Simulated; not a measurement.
**V_Rb (+1) in a 40-atom cell of Rb2PtC2 (P-3m1)**

How does the lattice of Rb2PtC2 (P-3m1) respond to V_Rb at charge +1, and which states lie at the filling edge? The model is a cell of 40 host atoms with 1 Rb taken out.

Main program and level: unnamed code; plane-wave PAW DFT, PBEsol; relaxation and single points of a defect supercell at fixed charge in a uniform background.

Report form: the programs' logs are mostly left out.

### 1. The starting structure

The cell holds 39 atoms: 15 Rb, 8 Pt and 16 C. Its edges and angles: a = 10.682 Å, b = 10.682 Å, c = 10.394 Å, α = 90.0°, β = 90.0°, γ = 120.0°. It derives from Rb2PtC2 (space group P-3m1). Nearest the centre at fractional (0.333, 0.667, 0.363): C33 at 3.13 Å, C13 at 3.13 Å, C23 at 3.13 Å, Pt37 at 3.40 Å, Pt17 at 3.40 Å, Pt27 at 3.40 Å, C34 at 3.57 Å, C14 at 3.57 Å. The cell carries charge +1.

Screening for the image-charge correction: ε∞ = (3.53, 3.53, 15.04), ε0 = (6.22, 6.22, 25.74), computed on the host (DFPT, PBEsol).

The cell's shortest repeat is 10.4 Å.

### 2. Relaxing the atoms, PBEsol

Each atom starts 0.05 Å or so off its site in a random direction: a symmetric start keeps its symmetry, and would miss off-centre moves and Jahn–Teller distortions. Forces are taken at one point at (¼, ¼, ¼). The cell holds 1 electron fewer than the neutral one, with a uniform background that keeps it neutral on the whole.

qp1.relax/input.yaml reads:

```yaml
crystal:
  lattice:
    - [10.68232646, 6.0e-08, 0.0]
    - [-5.34116328, 9.25116606, 0.0]
    - [0.0, 0.0, 10.39360989]
  atoms:
    - { symbol: Rb, position: [0.16666667, 0.33333333, 0.13749822] }
    - { symbol: Rb, position: [0.33333333, 0.16666667, 0.36250178] }
    - { symbol: Pt, position: [0.0, 0.0, 0.0] }
    - { symbol: C, position: [0.0, 0.0, 0.3112807] }
    - { symbol: C, position: [0.0, 0.0, 0.1887193] }
    - { symbol: Rb, position: [0.16666667, 0.33333333, 0.63749822] }
    - { symbol: Rb, position: [0.33333333, 0.16666667, 0.86250178] }
    - { symbol: Pt, position: [0.0, 0.0, 0.5] }
    - { symbol: C, position: [0.0, 0.0, 0.8112807] }
    - { symbol: C, position: [0.0, 0.0, 0.6887193] }
    - { symbol: Rb, position: [0.16666667, 0.83333333, 0.13749822] }
    - { symbol: Pt, position: [0.0, 0.5, 0.0] }
    - { symbol: C, position: [0.0, 0.5, 0.3112807] }
    - { symbol: C, position: [0.0, 0.5, 0.1887193] }
    - { symbol: Rb, position: [0.16666667, 0.83333333, 0.63749822] }
    - { symbol: Rb, position: [0.33333333, 0.66666667, 0.86250178] }
    - { symbol: Pt, position: [0.0, 0.5, 0.5] }
    - { symbol: C, position: [0.0, 0.5, 0.8112807] }
    - { symbol: C, position: [0.0, 0.5, 0.6887193] }
    - { symbol: Rb, position: [0.66666667, 0.33333333, 0.13749822] }
    - { symbol: Rb, position: [0.83333333, 0.16666667, 0.36250178] }
    - { symbol: Pt, position: [0.5, 0.0, 0.0] }
    - { symbol: C, position: [0.5, 0.0, 0.3112807] }
    - { symbol: C, position: [0.5, 0.0, 0.1887193] }
    - { symbol: Rb, position: [0.66666667, 0.33333333, 0.63749822] }
    - { symbol: Rb, position: [0.83333333, 0.16666667, 0.86250178] }
    - { symbol: Pt, position: [0.5, 0.0, 0.5] }
    - { symbol: C, position: [0.5, 0.0, 0.8112807] }
    - { symbol: C, position: [0.5, 0.0, 0.6887193] }
    - { symbol: Rb, position: [0.66666667, 0.83333333, 0.13749822] }
    - { symbol: Rb, position: [0.83333333, 0.66666667, 0.36250178] }
    - { symbol: Pt, position: [0.5, 0.5, 0.0] }
    - { symbol: C, position: [0.5, 0.5, 0.3112807] }
    - { symbol: C, position: [0.5, 0.5, 0.1887193] }
    - { symbol: Rb, position: [0.66666667, 0.83333333, 0.63749822] }
    - { symbol: Rb, position: [0.83333333, 0.66666667, 0.86250178] }
    - { symbol: Pt, position: [0.5, 0.5, 0.5] }
    - { symbol: C, position: [0.5, 0.5, 0.8112807] }
    - { symbol: C, position: [0.5, 0.5, 0.6887193] }
  host:
    repeats: [2, 2, 2]
    atoms:
      - { symbol: Rb, position: [0.33333333, 0.66666667, 0.27499644] }
      - { symbol: Rb, position: [0.66666667, 0.33333333, 0.72500356] }
      - { symbol: Pt, position: [0.0, 0.0, 0.0] }
      - { symbol: C, position: [0.0, 0.0, 0.6225614] }
      - { symbol: C, position: [0.0, 0.0, 0.3774386] }
total_charge: 1
basis:
  ecutwfc: 420
  xc_grid: 2
hamiltonian:
  xc: pbesol
kpoints:
  mp_grid: { grid: [1, 1, 1], shift: [0.25, 0.25, 0.25] }
scf:
  occupations: { method: fixed }
  max_iter: 60
output:
  forces: true
  charged_corrections:
    epsilon: [3.53, 3.53, 15.04]
    static_epsilon: [6.22, 6.22, 25.74]
    defect_position: [0.333333, 0.666667, 0.35955]
relax:
  f_tol: 0.02
  max_steps: 80
  random_displacement: { amplitude: 0.05, seed: 1311 }
checkpoint:
  write: "../qp1.relax.run"
  compress: false
  write_wavefunctions: true
  write_every: 100000
```

The run is started by

```sh
dft run input.yaml --threads 4 --pin off --max-ram 6594MiB --backend cpu --events-out ev --progress --plain --runs-dir out
```

It took 2.3 min on 4 threads of Arm Neoverse V2, shared host; peak memory 1.5 GiB; 8.9 min of CPU time.

Relaxation path:

```
step  energy less that of the first step (eV)  largest force component (eV/Å)
   1                                   0.0000                          4.3685
   2                                  -0.8230                          1.7190
   3                                  -0.9587                          0.2538
   4                                  -0.9704                          0.0352
   5                                  -0.9729                          0.0414
   6                                  -0.9737                          0.0253
   7                                  -0.9741                          0.0113
```

The atoms that moved most (Å, from the sites as typed, ahead of the random displacement, the mean shift of all atoms taken out):

```
atom      dx      dy      dz  length
Rb11   0.180  -0.103   0.284   0.352
 Rb1  -0.001   0.206   0.257   0.329
Rb30  -0.173  -0.096   0.257   0.324
Rb35  -0.101  -0.056  -0.169   0.205
 Rb6  -0.004   0.109  -0.165   0.198
Rb15   0.099  -0.055  -0.158   0.195
 Pt3   0.000  -0.005   0.187   0.187
  C9   0.002  -0.002   0.186   0.186
```

The relaxed structure:

```xyz
39
Lattice="10.6823 0.0000 0.0000 -5.3412 9.2512 0.0000 0.0000 0.0000 10.3936" Properties=species:S:1:pos:R:3 pbc="T T T"
Rb   -0.0058    3.2915    1.6877
Rb    2.6647    1.5447    3.7439
Pt   -0.0047   -0.0034    0.1882
C     0.0025   -0.0026    3.4211
C    -0.0007    0.0002    2.1387
Rb   -0.0089    3.1947    6.4622
Rb    2.6128    1.5107    8.9805
Pt   -0.0009   -0.0076    5.3766
C    -0.0024    0.0001    8.6197
C    -0.0040   -0.0008    7.3375
Rb   -2.4947    7.6079    1.7148
Pt   -2.7043    4.6137   -0.0749
C    -2.7364    4.5897    3.1619
C    -2.7463    4.5890    1.8815
Rb   -2.5759    7.6556    6.4695
Rb   -0.0044    6.1701    9.0086
Pt   -2.7203    4.6018    5.1156
C    -2.6844    4.6205    8.3587
C    -2.6976    4.6139    7.0772
Rb    5.3337    3.0870    1.3874
Rb    8.0137    1.5398    3.7456
Pt    5.3372    0.0408   -0.0701
C     5.3377    0.0724    3.1669
C     5.3360    0.0792    1.8863
Rb    5.3361    3.0903    6.6415
Rb    8.0639    1.5112    8.9837
Pt    5.3382    0.0649    5.1207
C     5.3385    0.0146    8.3636
C     5.3362    0.0303    7.0820
Rb    2.4928    7.6150    1.6873
Rb    5.3332    6.1649    3.7421
Pt    2.6912    4.6129   -0.0724
C     2.7239    4.5937    3.1643
C     2.7307    4.5935    1.8840
Rb    2.5650    7.6548    6.4585
Rb    5.3360    6.2298    8.9841
Pt    2.7088    4.5950    5.1191
C     2.6732    4.6216    8.3609
C     2.6831    4.6110    7.0793
```

The largest force component ends at 0.0113 eV/Å, within the tolerance of 0.02 eV/Å. The energy fell by 0.97 eV, counted from the randomly displaced start.

Neighbours of the ideal centre at the end:

```
atom  distance (Å)
 C33         3.203
 C23         3.213
 C13         3.216
Pt37         3.411
Pt17         3.416
Pt27         3.427
Rb11         3.537
 Rb1         3.549
Rb30         3.555
```

### 3. Single point

This run also reports how far each state near the gap is spread.

qp1.point/input.yaml reads:

```yaml
crystal:
  checkpoint: "../qp1.relax.run"
  host: checkpoint
total_charge: 1
basis:
  ecutwfc: 420
  xc_grid: 2
hamiltonian:
  xc: pbesol
kpoints:
  mp_grid: { grid: [1, 1, 1], shift: [0.25, 0.25, 0.25] }
scf:
  occupations: { method: fixed }
  max_iter: 60
output:
  forces: true
  eigenvalues: true
  charged_corrections:
    epsilon: [3.53, 3.53, 15.04]
    static_epsilon: [6.22, 6.22, 25.74]
    defect_position: [0.333333, 0.666667, 0.35955]
  eigenstates: { localisation: true }
  populations: true
  band_densities: [{ bands: [v1, v1] }, { bands: [c1, c1] }]
  write_density: true
  write_potential: true
  volumetric_format: npy
checkpoint:
  read: "../qp1.relax.run"
  write: "../qp1.point.run"
  compress: false
  write_wavefunctions: false
  write_every: 100000
```

Wall time 13 s (4 threads); peak memory 1.4 GiB.

States next to the filling edge at the first k-point, on the run's own zero (eigenstates.tsv). The participation number counts the atoms that a state is spread over, of 39; bands count from 0.

```
spin  band  energy (eV)  occupation  participation  largest share on  share
both   165        5.174        2.00           17.0              Pt17   0.11
both   166        5.193        2.00           20.9              Pt27   0.09
both   167        5.204        2.00           19.4               Pt3   0.10
both   168        5.221        2.00           19.7              Pt17   0.10
both   169        5.238        2.00           22.0               Pt3   0.07
both   170        5.247        2.00           22.0               Pt3   0.07
both   171        5.249        0.00           22.5              Pt17   0.07
both   172        7.557        0.00           26.3               Pt3   0.07
both   173        7.594        0.00           25.1              Pt12   0.08
both   174        7.640        0.00           25.9              Pt32   0.08
both   175        7.780        0.00           32.6              Pt32   0.06
```

Under PBEsol at one point at (¼, ¼, ¼), the highest filled state is spread over 22 of 39 atoms, and the lowest empty one, 0.00 eV above it, is spread over 23 of 39 atoms.

Valence electrons by atom (Löwdin), nearest atoms first, with the excess over far atoms of the same element, which can also hold differences between inequivalent host sites (the log counts sites from 0):

```
atom  distance from the centre (Å)  electrons  excess
 C33                          3.20      4.519  -0.021
 C23                          3.21      4.515  -0.025
 C13                          3.22      4.516  -0.024
Pt37                          3.41     18.022  -0.012
Pt17                          3.42     18.023  -0.011
Pt27                          3.43     18.024  -0.011
Rb11                          3.54      8.235  -0.018
 Rb1                          3.55      8.237  -0.015
```

Smooth density of the highest filled band in the ab plane at fractional z = 0.363, through the centre, with atoms of Rb and C within 0.45 Å of it.

Values in units of 1e-3 Å⁻³, 13 rows by 16 columns, each cell a mean:
```
5.0 2.0 0.5 0.1 0.0 0.3 1.1 1.9 2.3 1.0 0.2 0.1 0.2 0.9 3.9 7.6
0.9 0.4 0.1 0.0 0.1 0.2 0.6 0.9 0.7 0.2 0.1 0.1 0.2 0.7 1.5 1.6
0.2 0.1 0.0 0.0 0.0 0.1 0.1 0.1 0.1 0.0 0.0 0.0 0.1 0.2 0.2 0.3
0.0 0.1 0.1 0.0 0.0 0.0 0.0 0.0 0.1 0.1 0.1 0.0 0.4 0.7 0.1 0.1
0.2 0.4 0.3 0.1 0.0 0.0 0.0 0.2 0.5 0.7 0.4 0.1 0.3 0.3 0.1 0.1
1.3 1.6 0.6 0.1 0.0 0.0 0.2 0.7 1.7 1.5 0.6 0.2 0.2 0.1 0.3 0.8
1.4 1.4 0.3 0.1 0.0 0.1 0.6 1.3 0.9 0.9 0.3 0.1 0.0 0.4 1.6 1.9
0.8 0.3 0.1 0.0 0.0 0.3 1.0 1.7 0.9 0.3 0.1 0.0 0.2 0.7 1.6 1.3
0.1 0.0 0.0 0.0 0.0 0.2 0.4 0.5 0.2 0.0 0.0 0.1 0.2 0.3 0.3 0.3
0.0 0.1 0.1 0.0 0.1 0.3 0.2 0.3 0.0 0.0 0.1 0.1 0.1 0.2 0.1 0.0
0.4 0.5 0.4 0.1 1.1 0.8 0.5 0.1 0.3 0.4 0.2 0.1 0.5 0.6 0.5 0.2
2.6 2.8 1.2 0.2 0.2 0.2 0.2 0.8 1.7 1.2 0.4 0.1 0.3 0.7 0.2 1.0
8.0 5.9 1.4 0.3 0.1 0.1 0.9 2.2 1.6 1.5 0.4 0.1 0.1 0.3 1.7 6.3
```
Columns run along a (10.7 Å), rows up along b (10.7 Å). Atoms in or near the plane, at fractional coordinates: Rb at (0.33, 0.17), C at (0.00, 0.00), Rb at (0.83, 0.17), Rb at (0.83, 0.67).

Smooth density of the lowest empty band in the ab plane at fractional z = 0.363, through the centre, with atoms of Rb and C within 0.45 Å of it.

Ten steps, logarithmic in the rise over the least value, from '_' (0.00 × 1e-3 Å⁻³) to '@' (7.44 × 1e-3 Å⁻³), each cell a mean:
```
@@%%##++--..____....--==++######**++==--::..____::==**%%@@@@
%%##++--::..____..::--==**####**++==--::______..--==**%%@@@@
**++--::..______..::--==++**++++--::..______..::--==****####
----::..________..::--======----::..________..::--====++++==
....____________..::::::::::....____________......::::::::..
__......______............____________....______..::......__
..::::::::..........____________..........____::========--..
::--------::::....__________..::::----::....::====--++==::::
====++====--::..________..::--========--::..::--==++==::..--
******++==--::..______..::==++****++++==--..::==++++::::--++
**####**++--::______..--==**####****++==--....--==----==++**
++####**==::..____..::==**####++****++==::....::::--++**##**
**##**==--..______::--++**##****##**++--::....::--==**####**
**++==--::______..::==++++****##**++==::......::--++**####**
==--::..______....::--====++**++++==::..____..::--==++++++++
--::..________....::::----====----::..______..::::----==----
..__________......____..............__________........::::::
______........__________________........________::::..::::..
__..::::::::....::--::--==::..::::----::::....==++++::--::__
::--====--::::::====::++==::::--======--::..--++**------__..
++****++==--::::====++==::::==++****++==--..::--::----..::==
##%%##**++--..::==++==::..==**######**==--..__..::::..--++**
@@@@%%##++--....----::::--++######**++==--::....__..--++##@@
@@@@%%**==::____....::--==****==++**++==::::..____--++##@@@@
```
Columns run along a (10.7 Å), rows up along b (10.7 Å). Atoms in or near the plane, at fractional coordinates: Rb at (0.33, 0.17), C at (0.00, 0.00), Rb at (0.83, 0.17), Rb at (0.83, 0.67).

Valence density in the ab plane at fractional z = 0.363, through the centre, with atoms of Rb and C within 0.45 Å of it. It is the smooth field of the valence electrons, not physical close to the nuclei.

Values in e/Å³, 13 rows by 16 columns, each cell a mean:
```
0.8 0.2 0.0 0.0 0.0 0.1 0.2 0.7 0.5 0.1 0.0 0.0 0.0 0.1 0.3 1.0
0.1 0.0 0.0 0.0 0.0 0.0 0.1 0.1 0.1 0.0 0.0 0.0 0.0 0.0 0.1 0.2
0.0 0.0 0.0 0.0 0.0 0.0 0.0 0.0 0.0 0.0 0.0 0.0 0.0 0.2 0.3 0.1
0.0 0.0 0.0 0.0 0.0 0.0 0.0 0.0 0.0 0.0 0.0 0.1 0.6 1.6 1.5 0.3
0.1 0.1 0.0 0.0 0.0 0.0 0.0 0.0 0.1 0.1 0.1 0.3 1.7 1.7 1.1 0.1
0.5 0.3 0.1 0.0 0.0 0.0 0.0 0.2 0.5 0.4 0.1 0.3 0.8 0.6 0.2 0.3
1.0 0.2 0.0 0.0 0.0 0.0 0.2 0.8 1.1 0.3 0.1 0.0 0.1 0.1 0.3 1.0
0.2 0.1 0.0 0.0 0.0 0.1 0.2 0.4 0.3 0.1 0.0 0.0 0.0 0.1 0.2 0.4
0.0 0.0 0.0 0.0 0.0 0.1 0.1 0.1 0.0 0.0 0.0 0.0 0.0 0.1 0.1 0.1
0.0 0.0 0.0 0.0 0.2 0.8 0.9 0.3 0.0 0.0 0.0 0.0 0.2 0.8 0.9 0.3
0.0 0.0 0.0 0.2 1.3 1.7 1.6 0.3 0.0 0.0 0.0 0.2 1.3 1.7 1.6 0.3
0.3 0.2 0.1 0.4 1.5 1.5 0.5 0.1 0.3 0.2 0.1 0.4 1.5 1.5 0.5 0.1
1.3 0.5 0.1 0.1 0.2 0.1 0.1 0.6 1.1 0.4 0.1 0.1 0.2 0.1 0.2 0.8
```
Columns run along a (10.7 Å), rows up along b (10.7 Å). Atoms in or near the plane, at fractional coordinates: Rb at (0.33, 0.17), C at (0.00, 0.00), Rb at (0.83, 0.17), Rb at (0.83, 0.67).

### 4. A twin run

A result that moves with a numerical setting isn't converged in it, so settings are changed against the first run's last step.

qp1.try0/input.yaml reads:

```yaml
crystal:
  lattice:
    - [10.68232646, 6.0e-08, 0.0]
    - [-5.34116328, 9.25116606, 0.0]
    - [0.0, 0.0, 10.39360989]
  atoms:
    - { symbol: Rb, position: [0.17735264, 0.35579615, 0.16237985] }
    - { symbol: Rb, position: [0.33293582, 0.16696836, 0.36020841] }
[... 8 atom lines left out ...]
    - { symbol: Rb, position: [0.17764903, 0.82237654, 0.16498272] }
[... 1 atom line left out ...]
    - { symbol: C, position: [-0.00810238, 0.49612461, 0.30421785] }
    - { symbol: C, position: [-0.00906595, 0.49604503, 0.18102739] }
[... 2 atom lines left out ...]
    - { symbol: Pt, position: [-0.00593811, 0.49742765, 0.4921827] }
[... 5 atom lines left out ...]
    - { symbol: C, position: [0.50358445, 0.00782246, 0.30469518] }
    - { symbol: C, position: [0.50379193, 0.00855672, 0.18148864] }
[... 2 atom lines left out ...]
    - { symbol: Pt, position: [0.50322667, 0.00701012, 0.49267359] }
[... 2 atom lines left out ...]
    - { symbol: Rb, position: [0.644929, 0.82314178, 0.16234417] }
[... 2 atom lines left out ...]
    - { symbol: C, position: [0.50327174, 0.49655805, 0.30444521] }
    - { symbol: C, position: [0.50389684, 0.49653225, 0.1812681] }
[... 2 atom lines left out ...]
    - { symbol: Pt, position: [0.50192447, 0.4966895, 0.49252203] }
[... 1 atom line left out ...]
    - { symbol: C, position: [0.50038864, 0.49842593, 0.68111802] }
  host:
    repeats: [2, 2, 2]
    atoms:
      - { symbol: Rb, position: [0.33333333, 0.66666667, 0.27499644] }
      - { symbol: Rb, position: [0.66666667, 0.33333333, 0.72500356] }
      - { symbol: Pt, position: [0.0, 0.0, 0.0] }
      - { symbol: C, position: [0.0, 0.0, 0.6225614] }
      - { symbol: C, position: [0.0, 0.0, 0.3774386] }
total_charge: 1
basis:
  ecutwfc: 420
  xc_grid: 3
hamiltonian:
  xc: pbesol
kpoints:
  mp_grid: { grid: [1, 1, 1], shift: [0.25, 0.25, 0.25] }
scf:
  occupations: { method: fixed }
  mixing: { preconditioner: ldos }
  max_iter: 60
output:
  forces: true
  eigenvalues: true
  charged_corrections:
    epsilon: [3.53, 3.53, 15.04]
    static_epsilon: [6.22, 6.22, 25.74]
    defect_position: [0.333333, 0.666667, 0.35955]
```

Elapsed: 0.01 s, on 4 threads; peak memory 0.1 GiB.

The program refused the input before any cycle.

The program's message: “Error: inconsistent input (scf.mixing.preconditioner, scf.occupations.method): ldos needs the smeared local DOS at the Fermi level to build its model. [...]”

What was changed: basis.xc_grid = 3 (was 2) and scf.mixing.preconditioner = "ldos".

### 5. One more run at this charge

The same structure is run with another model, to see what that does to the forces and levels; the change is named below.

qp1.try1/input.yaml, as its differences from qp1.try0/input.yaml of step 4:

```diff
@@ -40,5 +40,6 @@
   ecutwfc: 420
-  xc_grid: 3
+  xc_grid: 2
 hamiltonian:
   xc: pbesol
+  pseudopotentials: { kind: paw, source: dft }
 kpoints:
@@ -46,4 +47,3 @@
 scf:
-  occupations: { method: fixed }
-  mixing: { preconditioner: ldos }
+  occupations: { method: fermi_dirac, width: 0.3 }
   max_iter: 60
```

Elapsed: 19 s, on 4 threads; peak memory 1.6 GiB; 72 s of CPU time.

The run converged with other settings, drawn as a test and not checked for convergence; the results below rest on the first set.

What was changed: hamiltonian.pseudopotentials = {"kind": "paw", "source": "dft"}, scf.occupations.method = "fermi_dirac" (was "fixed") and scf.occupations.width = 0.3.

### 6. Summary of results

```json
{
  "charge": "+1",
  "total moment": "none, the run has no spin polarisation",
  "energy over the lowest state of this charge, uncorrected": "0.06 eV",
  "energy gained in the first finished relaxation of this state as set up": "0.97 eV, from the randomly displaced start",
  "largest displacement from the ideal sites": "0.35 Å",
  "atoms nearest to the centre": "C 3.20, C 3.21, C 3.22, Pt 3.41, Pt 3.42, Pt 3.43 Å",
  "highest filled state at the first k-point": "spread over 22 of 39 atoms",
  "lowest empty state at the first k-point": "0.00 eV above it, spread over 23 of 39 atoms"
}
```

What this shows: At charge +1 the cell relaxes by 0.97 eV from its start (a figure that depends in part on that start) in its first finished relaxation; after the last one (PBEsol) atoms stand up to 0.35 Å from the ideal sites; at the first k-point the highest filled state is spread over 22 of 39 atoms and the lowest empty one lies 0.00 eV above it. Another run of this charge, with another spin or start, lies 0.06 eV lower under PBEsol at one point at (¼, ¼, ¼), a margin that sampling or further relaxation can turn. The energy fell by 0.974 eV from the randomly displaced start; against the sites as typed, Rb11 ends farthest off, by 0.35 Å, once the mean shift is taken out. Atoms in the farther half of the cell moved by 0.10 Å (median): the host may distort by itself, the coarse k-points may move its atoms, or the cell is too small for the defect's strain, so these moves and energies may not be those of an isolated defect. Limits: one k-point off the zone centre stands for the whole zone; PBEsol makes the gap too small and tends to spread out bound carriers; spin–orbit coupling, which can matter with heavy atoms, is left out.

[Logs are printed without paths, hosts, clocks, repeated set-up lines and the standing remarks that a program may print on its own settings, such as how far it seeks lower states.]

[Hosts, paths, dates, database ids (printed as entryN), source tags and the programs' standing remarks are cut or masked in the printed files.]

[A defect's name tells the site on which it was built; relaxed atoms can leave that site.]

[For some hosts the program warned that the k-mesh of the response run may be too coarse for force constants and the static dielectric constant; such warnings are not shown here.]
